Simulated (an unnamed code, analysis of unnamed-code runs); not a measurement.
# Charge state −1 of Al_N in AlN (P6_3mc), part 2 of 2

Aim: the structure, spin and electronic states of Al_N in AlN (P6_3mc) with charge −1. The model is a cell of 72 host atoms with 1 N taken out and 1 Al put in.

unnamed code; plane-wave PAW DFT, PBE; relaxation and single points of a defect supercell at fixed charge in a uniform background.

So far: Set-up; Relaxation, PBE.

### Step 3. Single point

Level of this step: plane-wave PAW DFT, PBE; single point of a charged defect supercell on the structure relaxed with PBE; PAW set soft_1 (unnamed code).

Defect states can disperse in a cell of this size, so the energy is taken again at a 2×2×2 shifted mesh, on the relaxed structure. This run also reports how far each state near the gap is spread, and the spin density at the nuclei.

The sampling is now a 2×2×2 shifted mesh.

qm1_M1.point/input.yaml

```yaml
crystal:
  checkpoint: "../qm1_M1.relax_smeared.run"
  host: checkpoint
total_charge: -1
basis:
  ecutwfc: 420
  xc_grid: 2
hamiltonian:
  xc: pbe
  pseudopotentials: { kind: paw, paw: { folder: soft_1 } }
kpoints:
  mp_grid: { grid: [2, 2, 2], shift: [0.5, 0.5, 0.5] }
magnetization:
  spin_polarized: true
  initial_magnetization: 1
  spin_locking: { lock_magnetization: hard }
scf:
  occupations: { method: fermi_dirac, width: 0.01 }
  max_iter: 60
output:
  forces: true
  eigenvalues: true
  charged_corrections:
    epsilon: [4.49, 4.49, 4.72]
    static_epsilon: [8.15, 8.15, 9.65]
    defect_position: [0.555556, 0.444444, 0.440382]
  eigenstates: { localisation: true }
  populations: true
  efg: {}
checkpoint:
  read: "../qm1_M1.relax_smeared.run"
  write: "../qm1_M1.point.run"
  compress: false
  write_wavefunctions: false
  write_every: 100000
```

Command:

```
dft run input.yaml --threads 4 --pin off --max-ram 7536MiB --backend cpu --events-out ev --progress --plain --runs-dir out
```

Numbers of over 12 decimals in the logs are rounded to 6 here.

What it wrote:

```text
[...]
crystal.checkpoint: the structure is that of <dir>, a `relax` run, at its step 14: its result, under pbe at a charge of -1 e; 72 atoms read, 0 with a starting moment; crystal.structure_sha256 for this input is
[...]
Crystal: 72 atoms, lattice volume = 766.132 Å³
Basis set: ecut = 420 eV, 14913 PW (Γ), exchange–correlation on 128×128×144 points (8 copies of the dense FFT grid, shifted against one another)
Bands: 216, of which v1, the nominal top of the filled ones, is band 144 counted from 1 (143 counted from 0)
Symmetry: 1 space group operations
[...]
k-points: 4 of 8 (time reversal used)
[...]
Starting moments: Σ|m| = 1 μB on 72 of 72 sites; this step starts from the density that it was given
[...]
SCF iter  10: F=-33405.608867 eV  HF=-33405.608867 eV  |F-HF|=1.15e-9  |Δ(HF+E_count)|=   6.46e-9  Δρ=3.19e-7 (↑3.00e-7 ↓3.19e-7)  dr2=2.65e-9  dr2_m=8.06e-11  M=1.000 μB ∫|m|=1.102 μB  ethr=7.50e-12  ⟨swp⟩=3.1  Hψ=3839  notcnv=0
SCF 1 converged in 10 iterations: F = -33405.608867 eV  dr2 = 2.65e-9
[...]
SCF converged after 10 iterations
Stability checked in part: among states of this total moment the steps that led to this state did not find it unstable. No probe was made; neither looks for a lower state of another moment (fixed_total_moment; see scf.lower_state_search)
Magnetization: 1.0000 μB (144.0000 up, 143.0000 down)
Absolute magnetization: 1.1068 μB (∫|ρ↑−ρ↓|, with the PAW one-centre terms)
[...]
Per-site moments (μB) at R_I (Å): [(-4.1787334763952465e-5, 0.782540), (-0.000299883, 0.782457), (0.020319, 0.756012), [... 69 left out ...]
Free energy (F): -33405.608867 eV
[...]
Internal energy: -33405.608867 eV  (E = F + TS)
E sigma→0 (E₀):  -33405.608867 eV
Entropy (-TS):   -0.000000 eV (-0.000 meV/atom)
Fermi energy:    10.105649 (↑ 10.762187, ↓ 10.105649) eV
[...]
--- Forces (eV/Å), atoms counted from 1 ---
  atom   1  Al     0.00341219     0.01661307     0.06288877
  atom   2  Al    -0.02491668     0.04630205     0.04914444
  atom   3  N      0.01235515     0.15669144    -0.10381077
  [... 7 atoms left out ...]
  atom  11  N      0.05083277    -0.00802778    -0.05739825
  [... 14 atoms left out ...]
  atom  26  Al     0.08359169    -0.12072557     0.11250342
  atom  27  N     -0.00902557     0.08428500    -0.09827173
  [... 5 atoms left out ...]
  atom  33  Al    -0.00750966     0.00329470     0.08376061
  atom  34  Al    -0.09507423    -0.00784452     0.02788628
  atom  35  Al    -0.02887673     0.00550614    -0.21360752
  [... 1 atom left out ...]
  atom  37  Al    -0.00209508     0.01015632     0.07813800
  [... 20 atoms left out ...]
  atom  58  Al     0.14696355    -0.06499612     0.08878051
  atom  59  N     -0.05772806     0.01643058    -0.05940273
  [... 13 atoms left out ...]
  max |Σ_I F_I| component: 1.58e-5 eV/Å
--- PAW observables at the nuclei: V_zz in 10²¹ V/m², potentials from the cell's mean, atoms counted from 1 ---
  [... 4 lines on atoms farther from the defect left out ...]
  atom   3  N  V_zz =    -2.014929   η = 0.3681   by run symmetry: allowed
            electrostatic potential = -516.695712 V   contact ρ = 1414.982373 e/Å³   contact ρ_s (e/Å³): all electrons +0.086865, valence +0.110683
  [... 14 lines on atoms farther from the defect left out ...]
  atom  11  N  V_zz =    -0.890287   η = 0.8125   by run symmetry: allowed
[...]
atom  26  Al V_zz =    -1.860527   η = 0.2469   by run symmetry: allowed
[...]
atom  27  N  V_zz =    -2.260631   η = 0.3265   by run symmetry: allowed
[...]
atom  33  Al V_zz =    +0.640224   η = 0.2237   by run symmetry: allowed
[...]
atom  34  Al V_zz =    -0.769101   η = 0.8342   by run symmetry: allowed
[...]
atom  35  Al V_zz =    +6.565697   η = 0.2103   by run symmetry: allowed
[...]
atom  37  Al V_zz =    +2.808375   η = 0.0949   by run symmetry: allowed
[...]
atom  58  Al V_zz =    -0.885098   η = 0.3116   by run symmetry: allowed
[...]
atom  59  N  V_zz =    -0.904328   η = 0.8000   by run symmetry: allowed
[...]
F Makov-Payne    = n/a  (the rows are of the electrons' constant alone; dft place-levels tells what screens the charge)
[...]
--- Band table (eV; the first three rows and the last of 8) ---
[...]
[... further k-points left out ...]
--- Löwdin populations: 72 sites ---
  site symbol       q [e]    m [muB]
     0     Al      1.9212     0.0001
     1     Al      1.9192    -0.0001
     2      N      6.0135     0.0261
  [... 7 atoms left out ...]
    10      N      5.9968     0.0641
  [... 14 atoms left out ...]
    25     Al      2.2166     0.0107
    26      N      6.0167     0.0124
  [... 5 atoms left out ...]
    32     Al      2.1563    -0.0118
    33     Al      2.1678     0.1203
    34     Al      3.5977     0.4518
  [... 1 atom left out ...]
    36     Al      1.9528    -0.0063
  [... 20 atoms left out ...]
    57     Al      2.1590     0.1402
    58      N      5.9977     0.0636
  [... 13 atoms left out ...]
  spilling = 0.007965 (of n_electrons = 287.000000)
```

Wall time 2 min (4 threads of Arm Neoverse V1, shared host); peak memory 3.5 GiB.

Under PBE at a 2×2×2 shifted mesh the largest force component on this structure is 0.21 eV/Å, so it isn't at rest in these settings.

States next to the filling edge at the first k-point, on the run's own zero (eigenstates.tsv). The participation number counts the atoms that a state is spread over, of 72; bands count from 0.

```csv
spin,band,energy (eV),occupation,participation,largest share on,share
down,137,6.640,1.00,38.7,N60,0.06
down,138,6.669,1.00,34.8,N36,0.06
down,139,6.765,1.00,26.7,N39,0.14
down,140,6.976,1.00,13.5,Al35,0.23
down,141,9.483,1.00,8.2,Al35,0.29
down,142,9.703,1.00,7.2,Al35,0.30
down,143,10.248,0.00,7.3,Al35,0.30
down,144,11.989,0.00,48.9,Al26,0.05
down,145,12.100,0.00,60.3,Al35,0.04
down,146,12.283,0.00,57.0,Al58,0.05
down,147,12.367,0.00,61.6,Al34,0.03
up,138,6.662,1.00,34.2,N36,0.08
up,139,6.756,1.00,33.4,N39,0.10
up,140,6.781,1.00,20.1,Al35,0.15
up,141,9.364,1.00,7.5,Al35,0.30
up,142,9.398,1.00,8.3,Al35,0.30
up,143,9.628,1.00,7.1,Al35,0.30
up,144,11.972,0.00,49.2,Al26,0.05
up,145,12.066,0.00,58.1,Al35,0.04
up,146,12.266,0.00,55.8,Al58,0.06
up,147,12.334,0.00,59.5,Al34,0.03
up,148,12.413,0.00,61.9,Al26,0.04
```

Under PBE at the first k-point of a 2×2×2 shifted mesh, the highest filled state is spin down, spread over 7 of 72 atoms, and the lowest empty one, 0.55 eV above it, is spin down, spread over 7 of 72 atoms.

Valence electrons by atom (Löwdin), nearest atoms first, with the excess over far atoms of the same element, which can also hold differences between inequivalent host sites (the log counts sites from 0):

```csv
atom,distance from the centre (Å),electrons,excess
Al35,0.18,3.598,1.665
Al58,2.18,2.159,0.226
Al34,2.19,2.168,0.235
Al26,2.20,2.217,0.284
Al33,2.48,2.156,0.224
Al37,2.88,1.953,0.020
N59,3.15,5.998,-0.025
N11,3.15,5.997,-0.025
```

The largest moments in the atoms' spheres: Al35 0.12, N11 0.05, N59 0.05, Al58 0.03, Al34 0.03, N3 0.02 μB.

Contact couplings A = (2/3) μ0 ge μB gN μN ρs / (2S h), for each element's most abundant magnetic isotope:

```csv
atom,isotope,distance from the centre (Å),contact spin density (e/Å³),A (MHz)
Al58,27Al,2.18,1.33,229.7
Al34,27Al,2.19,1.13,194.7
Al10,27Al,4.82,0.282,48.7
N11,14N,3.15,0.476,22.8
N59,14N,3.15,0.470,22.5
Al33,27Al,2.48,-0.107,-18.4
Al35,27Al,0.18,0.105,18.1
Al26,27Al,2.20,-0.0855,-14.8
Al42,27Al,4.81,0.0320,5.5
Al37,27Al,2.88,-0.0252,-4.4
```

From the caveats of place-levels on the PBE run of this state at a 2×2×2 shifted mesh, each cut to its opening words:

- charge −1 (1 μB): it parts from the run at its places by a charge that spreads by about 1.4 Å along one vector (1.4 Å or more is wide), by its potential at epsilon [4.49, 4.49, [...]
- charge −1 (1 μB): its sublattices stand up to 0.0111 Å off the host's, which by the two runs' forces adds about -0.02 eV to its energy against the host's, and moves the band [...]
- charge −1 (1 μB): its displacements don't fall off away from the defect: farther atoms stand 0.048 Å off the host's places

### Step 4. What came out

```
charge                                                                 : −1
total moment                                                           : 1.00 μB, locked in the input
energy gained in the first finished relaxation of this state as set up : 7.94 eV, from the randomly displaced start
largest displacement from the ideal sites                              : 0.56 Å
neighbours of Al35                                                     : Al 2.24, Al 2.27, Al 2.27, Al 2.30, Al 3.06, N 3.15, N 3.16, N 3.16, N 3.17, N 3.17, N 3.18, N 3.18 Å
correction by place-levels, image charge and alignment (PBE)           : 0.13 eV
move of Al35 off its site                                              : 0.18 Å
highest filled state at the first k-point                              : spin down, spread over 7 of 72 atoms
lowest empty state at the first k-point                                : 0.55 eV above it, spin down, spread over 7 of 72 atoms
```

What this shows: At charge −1 the cell relaxes by 7.94 eV from its start (a figure that depends in part on that start) in its first finished relaxation; after the last one (PBE) atoms stand up to 0.56 Å from the ideal sites; at the first k-point the highest filled state is spread over 7 of 72 atoms and the lowest empty one lies 0.55 eV above it. place-levels (PBE) holds charge −1 at 1 μB, and puts (0/−1) at 3.17 eV above the valence top, with a gap of 4.02 eV. The energy fell by 7.940 eV from the randomly displaced start; against the sites as typed, Al33 ends farthest off, by 0.56 Å, once the mean shift is taken out. Against a neutral run at the same places, place-levels reads the difference in charge as wide (1.43 Å where it is widest against the cell, wide from 1.41 Å); the carrier so read can be that of either run. Limits: PBE makes the gap too small and tends to spread out bound carriers; force components of up to 0.21 eV/Å remain in a run at the final settings.

[Logs are printed without paths, hosts, clocks, repeated set-up lines and the standing remarks that a program may print on its own settings, such as how far it seeks lower states.]

[Hosts, paths, dates, database ids (printed as entryN), source tags and the programs' standing remarks are cut or masked in the printed files.]

[A defect's name tells the site on which it was built; relaxed atoms can leave that site.]

[For some hosts the program warned that the k-mesh of the response run may be too coarse for force constants and the static dielectric constant; such warnings are not shown here.]
